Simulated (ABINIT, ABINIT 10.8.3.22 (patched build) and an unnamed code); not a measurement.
# CsH (Fm-3m): one GW calculation in two programs

Aim: repeat a many-body step on CsH (Fm-3m) in a second program.

Program: ABINIT 10.8.3.22 (patched build) and the unnamed code. Level of theory: LDA and many-body steps on it, plane waves. Results are calculated unless marked as measured.

Report form: the programs' logs are mostly left out.

The database entry behind the starting cell differs from later determinations by our own check (0.1 to 0.3 % short, probably kX units), so it need not match the best structure at ambient conditions.

### Step 1. The starting structure

The structure is cubic, space group Fm-3m (No. 225). Conventional cell: a = 6.376 Å, b = 6.376 Å, c = 6.376 Å, α = 90.00°, β = 90.00°, γ = 90.00°. Nearest to Cs lie 6 H at 3.19 Å. Nearest to H lie 6 Cs at 3.19 Å. Farther neighbours are not listed.

The cell and positions come from the Crystallography Open Database and are kept as given unless a step says otherwise. Spin-orbit coupling is left out unless a step names it.

### Step 2. Empty states on the mesh, 4×4×4 mesh, 120 bands

This step: ABINIT 10.8.3.22 (patched build); DFT, LDA, plane waves, norm-conserving pseudopotentials.

The sums over transitions need many empty states on a uniform mesh; this step solves for them.

The input, run.abi:

```
acell 3*1.0 Angstrom
rprim 
  -0.000000000000 3.188000000000 3.188000000000
  3.188000000000 -0.000000000000 3.188000000000
  3.188000000000 3.188000000000 -0.000000000000
ntypat 2
znucl 55 1
natom 2
typat 1 2
xred 
  0.000000000000 0.000000000000 0.000000000000
  0.500000000000 0.500000000000 0.500000000000
pp_dirpath "pseudos"
pseudos "Cs.upf, H.upf"
ecut 31
ngkpt 4 4 4
nshiftk 1
shiftk 0 0 0
kptopt 1
chksymbreak 0
iscf -2
irdden 1
istwfk *1
nband 120
nbdbuf 10
tolwfr 1e-09
nstep 60
prtvol 0
indata_prefix "in"
outdata_prefix "out"
tmpdata_prefix "tmp"
```

The run is started by

```bash
> abinit run.abi > log
```

This step gave:

```yaml
gap: 1.956 eV
k_of_the_valence_top: 0.5, 0, 0
k_of_the_conduction_bottom: 0.5, 0, 0
least_direct_gap: 1.956 eV
k_points_computed: 8
lowest_point_of_the_top_converged_band_above_the_valence_top: 68.0336 eV
```

On this mesh the gap is 1.956 eV.

The density comes from a self-consistent run that is not shown.

### Step 3. Screening, 4×4×4 mesh, 47 bands, screening to 114.3 eV

The RPA dielectric matrix is built and inverted for each q.

This step: RPA screening on LDA, plane waves, norm-conserving pseudopotentials.

run.abi: that of step 2 with these lines changed.

```diff
@@ -20,10 +20,11 @@
 chksymbreak 0
-iscf -2
-irdden 1
 istwfk *1
-nband 120
-nbdbuf 10
-tolwfr 1e-09
-nstep 60
-prtvol 0
+occopt 1
+irdwfk 1
+optdriver 3
+nband 47
+ecuteps 4.2
+inclvkb 2
+awtr 1
+symchi 1
 indata_prefix "in"
```

The run is started by

```bash
> abinit run.abi > log
```

Numbers from this step:

```
ε∞ with local fields, on this mesh, along the program's q direction : 3.242
the same without local fields                                       : 3.758
plasma frequency                                                    : 14.59 eV
plane waves in the screening matrix                                 : 169
```

Local fields lower ε∞ by 14 %.

### Step 4. ABINIT, norm-conserving, Godby-Needs plasmon pole

The self-energy is evaluated for the states that the input lists, and the levels follow from it, in one-shot runs by the linearised quasiparticle equation.

This step: G0W0 on LDA, plane waves, norm-conserving pseudopotentials.

run.abi: that of step 3 with these lines changed.

```diff
@@ -23,8 +23,17 @@
 irdwfk 1
-optdriver 3
+optdriver 4
 nband 47
+gwcalctyp 0
+ecutsigx 31
+symsigma 1
+nkptgw 2
+kptgw 
+  0.5000000000 0.0000000000 0.0000000000
+  0.0000000000 0.0000000000 0.0000000000
+bdgw 
+  3 8
+  2 8
 ecuteps 4.2
-inclvkb 2
-awtr 1
-symchi 1
+irdscr 1
+ppmodel 1
 indata_prefix "in"
```

The run is started by

```bash
> abinit run.abi > log
```

Numbers from this step:

* G0W0 gap on the points computed: 4.019 eV
* starting gap on the mesh: 1.956 eV
* k of the valence top: 0.5, 0, 0
* k of the conduction bottom: 0.5, 0, 0
* Z at the valence top: 0.776
* Z at the conduction bottom: 0.833
* least direct G0W0 gap on the computed points: 4.019 eV

The gap on the mesh goes from 1.96 eV to 4.02 eV, a correction of +2.06 eV.

### Step 5. Screening, 4×4×4 mesh, 47 bands, screening to 114.3 eV

This step: RPA screening on LDA, plane waves, norm-conserving pseudopotentials.

run.abi: that of step 4 with these lines changed.

```diff
@@ -23,17 +23,14 @@
 irdwfk 1
-optdriver 4
+optdriver 3
 nband 47
-gwcalctyp 0
-ecutsigx 31
-symsigma 1
-nkptgw 2
-kptgw 
-  0.5000000000 0.0000000000 0.0000000000
-  0.0000000000 0.0000000000 0.0000000000
-bdgw 
-  3 8
-  2 8
 ecuteps 4.2
-irdscr 1
-ppmodel 1
+inclvkb 2
+awtr 1
+symchi 1
+gwcalctyp 2
+nfreqre 16
+freqremax 40 eV
+nfreqim 8
+spmeth 1
+nomegasf 120
 indata_prefix "in"
```

The run is started by

```bash
> abinit run.abi > log
```

This step gave:

```yaml
eps_infinity_with_local_fields_on_this_mesh_along_the_program_s_q_direction: 3.249
the_same_without_local_fields: 3.767
plasma_frequency: 14.59 eV
plane_waves_in_the_screening_matrix: 169
```

### Step 6. ABINIT, norm-conserving, contour deformation

This step: G0W0 on LDA, plane waves, norm-conserving pseudopotentials.

run.abi: that of step 5 with these lines changed.

```diff
@@ -23,14 +23,16 @@
 irdwfk 1
-optdriver 3
+optdriver 4
 nband 47
+gwcalctyp 2
+ecutsigx 31
+symsigma 1
+nkptgw 2
+kptgw 
+  0.5000000000 0.0000000000 0.0000000000
+  0.0000000000 0.0000000000 0.0000000000
+bdgw 
+  3 8
+  2 8
 ecuteps 4.2
-inclvkb 2
-awtr 1
-symchi 1
-gwcalctyp 2
-nfreqre 16
-freqremax 40 eV
-nfreqim 8
-spmeth 1
-nomegasf 120
+irdscr 1
 indata_prefix "in"
```

The run is started by

```bash
> abinit run.abi > log
```

Numbers from this step:

```yaml
g0w0_gap_on_the_points_computed: 3.908 eV
starting_gap_on_the_mesh: 1.956 eV
k_of_the_valence_top: 0.5, 0, 0
k_of_the_conduction_bottom: 0.5, 0, 0
z_at_the_valence_top: 0.744
z_at_the_conduction_bottom: 0.824
least_direct_g0w0_gap_on_the_computed_points: 3.908 eV
```

Against G0W0 in ABINIT (4×4×4 mesh, 47 bands, screening to 114.3 eV, Godby-Needs plasmon pole), the gap moves by −0.111 eV.

### Step 7. The unnamed code, norm-conserving, Godby-Needs plasmon pole

This step: unnamed code; G0W0 on LDA, plane waves, norm-conserving pseudopotentials.

Now the one-shot GW correction: screening in the RPA, then the self-energy of the levels asked for.

The input, input.yaml:

```yaml
crystal:
  lattice:
    - [0.0, 3.188, 3.188]
    - [3.188, 0.0, 3.188]
    - [3.188, 3.188, 0.0]
  atoms:
    - { symbol: Cs, position: [0.0, 0.0, 0.0] }
    - { symbol: H, position: [0.5, 0.5, 0.5] }
kpoints:
  mp_grid: { grid: [4, 4, 4] }
hamiltonian:
  xc: lda
  pseudopotentials: { kind: nc, accuracy: standard }
scf:
  occupations: { method: fixed }
gw:
  n_empty_bands: 42
  ecut_chi: 114.29
  qp_bands: [v2, c2]
  qp_kpoints: [[0.5, 0.0, 0.0], [0.0, 0.0, 0.0]]
  screening: { model: godby_needs }
  pair_densities: pseudo
  plasmon_pole_fit_frequency: 14.587
basis:
  ecutwfc: 843.55
```

The run is started by

```bash
> dft run input.yaml --threads 1 --pin off --max-ram 1382MiB --backend cpu --events-out ev --progress --plain --runs-dir out
```

Elapsed: 7.3 s, on 1 thread; peak memory 0.34 GiB.

Numbers from this step:

* G0W0 gap on the points computed: 3.995 eV
* starting gap on the mesh: 1.953 eV
* Z at the valence top: 0.7729
* Z at the conduction bottom: 0.8311
* k of the valence top: 0, 0, -0.5
* k of the conduction bottom: 0, 0, -0.5
* gap by the linearised equation: 4.018 eV

Against G0W0 in ABINIT (4×4×4 mesh, 47 bands, screening to 114.3 eV, Godby-Needs plasmon pole), the gap moves by −0.024 eV.

### Step 8. The unnamed code, PAW, contour deformation

This step: G0W0 on LDA, plane waves, PAW.

input.yaml, the sections that differ from step 7:

```yaml
hamiltonian:
  xc: lda
gw:
  n_empty_bands: 42
  ecut_chi: 114.29
  qp_bands: [v2, c2]
  qp_kpoints: [[0.5, 0.0, 0.0], [0.0, 0.0, 0.0]]
  screening: { model: contour_deformation }
# crystal, kpoints, scf: as in step 7
# basis: removed
```

Run time: 4.6 s. Hardware: 1 thread; peak memory 0.28 GiB.

Numbers from this step:

```
G0W0 gap on the points computed : 3.875 eV
starting gap on the mesh        : 1.950 eV
Z at the valence top            : 0.7343
Z at the conduction bottom      : 0.8057
k of the valence top            : 0, 0, -0.5
k of the conduction bottom      : 0, 0, -0.5
gap by the linearised equation  : 3.942 eV
```

Against G0W0 in ABINIT (4×4×4 mesh, 47 bands, screening to 114.3 eV, contour deformation), the gap moves by −0.033 eV.

### Step 9. The unnamed code, norm-conserving, contour deformation

This step: G0W0 on LDA, plane waves, norm-conserving pseudopotentials.

input.yaml: that of step 8 with these lines changed.

```diff
@@ -12,2 +12,3 @@
   xc: lda
+  pseudopotentials: { kind: nc, accuracy: standard }
 scf:
@@ -20 +21,4 @@
   screening: { model: contour_deformation }
+  pair_densities: pseudo
+basis:
+  ecutwfc: 843.55
```

It took 7.5 s on 1 thread; peak memory 0.28 GiB.

Numbers from this step:

```
G0W0 gap on the points computed : 3.833 eV
starting gap on the mesh        : 1.953 eV
k of the valence top            : 0, 0, -0.5
k of the conduction bottom      : 0, 0, -0.5
gap by the linearised equation  : 3.897 eV
```

Against G0W0 in ABINIT (4×4×4 mesh, 47 bands, screening to 114.3 eV, contour deformation), the gap moves by −0.075 eV.

### Step 10. The runs together

Times are wall times on the hardware named with each run, good to a factor of about two.

```
                                              run   mesh  bands  screening cutoff (eV)  DFT gap (eV)  gap on the mesh (eV)  direct (eV)  ε∞ used   time
ABINIT, norm-conserving, Godby-Needs plasmon pole  4×4×4     47                  114.3         1.956                 4.019        4.019     3.24      -
     ABINIT, norm-conserving, contour deformation  4×4×4     47                  114.3         1.956                 3.908        3.908     3.25      -
unnamed code, norm-conserving, Godby-Needs plasmon pole  4×4×4     47                 114.29         1.953                 3.995            -     3.25  7.3 s
                unnamed, PAW, contour deformation  4×4×4     47                 114.29         1.950                 3.875            -     3.25  4.6 s
    unnamed, norm-conserving, contour deformation  4×4×4     47                 114.29         1.953                 3.833            -     3.25  7.5 s
```

### Step 11. Outcome

```yaml
abinit_norm_conserving_godby_needs_plasmon_pole: 4.019 eV
abinit_norm_conserving_contour_deformation: 3.908 eV
dft_norm_conserving_godby_needs_plasmon_pole: 3.995 eV
dft_paw_contour_deformation: 3.875 eV
dft_norm_conserving_contour_deformation: 3.833 eV
known_limits: not at the basis limit; no spin-orbit coupling
```

What this shows: unnamed code, norm-conserving, Godby-Needs plasmon pole lies −0.024 eV from ABINIT, norm-conserving, Godby-Needs plasmon pole; the starts differ by −0.004 eV and the shifts by −0.020 eV. The unnamed code solves the quasiparticle equation for its root while ABINIT linearises it; linearised, the unnamed code gives 4.018 eV, −0.001 eV from ABINIT. The unnamed code, PAW, contour deformation lies −0.033 eV from ABINIT, norm-conserving, contour deformation; the starts differ by −0.006 eV and the shifts by −0.026 eV. The unnamed code solves the quasiparticle equation for its root while ABINIT linearises it; linearised, the unnamed code gives 3.942 eV, +0.034 eV from ABINIT. The unnamed code, norm-conserving, contour deformation lies −0.075 eV from ABINIT, norm-conserving, contour deformation; the starts differ by −0.004 eV and the shifts by −0.072 eV. The unnamed code solves the quasiparticle equation for its root while ABINIT linearises it; linearised, the unnamed code gives 3.897 eV, −0.011 eV from ABINIT. Rows with PAW differ in potentials and in the treatment of core-valence exchange; only pairs with norm-conserving files and the same frequency model test the programs themselves. The unnamed code builds its density on the GW mesh itself and its time holds the whole chain; ABINIT read a density from a denser mesh. Bands and cutoff are finite, so the gap is not at the basis limit. The miss can reach some tenths of an eV and take either sign; the mesh is an error of its own. In the G0W0 runs levels were corrected at 2 k points alone, so a gap called «on the mesh» is the least over those, and an edge elsewhere would be missed. The many-body steps are scalar-relativistic: spin-orbit coupling is not in them.

[Paths, hosts, dates, memory and timing lines, banners, echoed tables and standing remarks are left out of the program output.]

[Logs are printed without paths, hosts, clocks, repeated set-up lines and the standing remarks that a program may print on its own settings, such as how far it seeks lower states.]

[Runs of the session that timed out or met a known fault of the program may be left out.]

[Hosts, paths, dates, database ids (printed as entryN), source tags and the programs' standing remarks are cut or masked in the printed files.]

[G0W0 gaps are taken among the corrected bands and points alone; a level outside them can change the order at an edge.]

[Where the unnamed code stands beside ABINIT at settings called matched, ABINIT's density can come from a denser mesh and the files from another edition; pairs whose starting gaps differed by over 0.03 eV were left out, so agreement reads better than it is.]
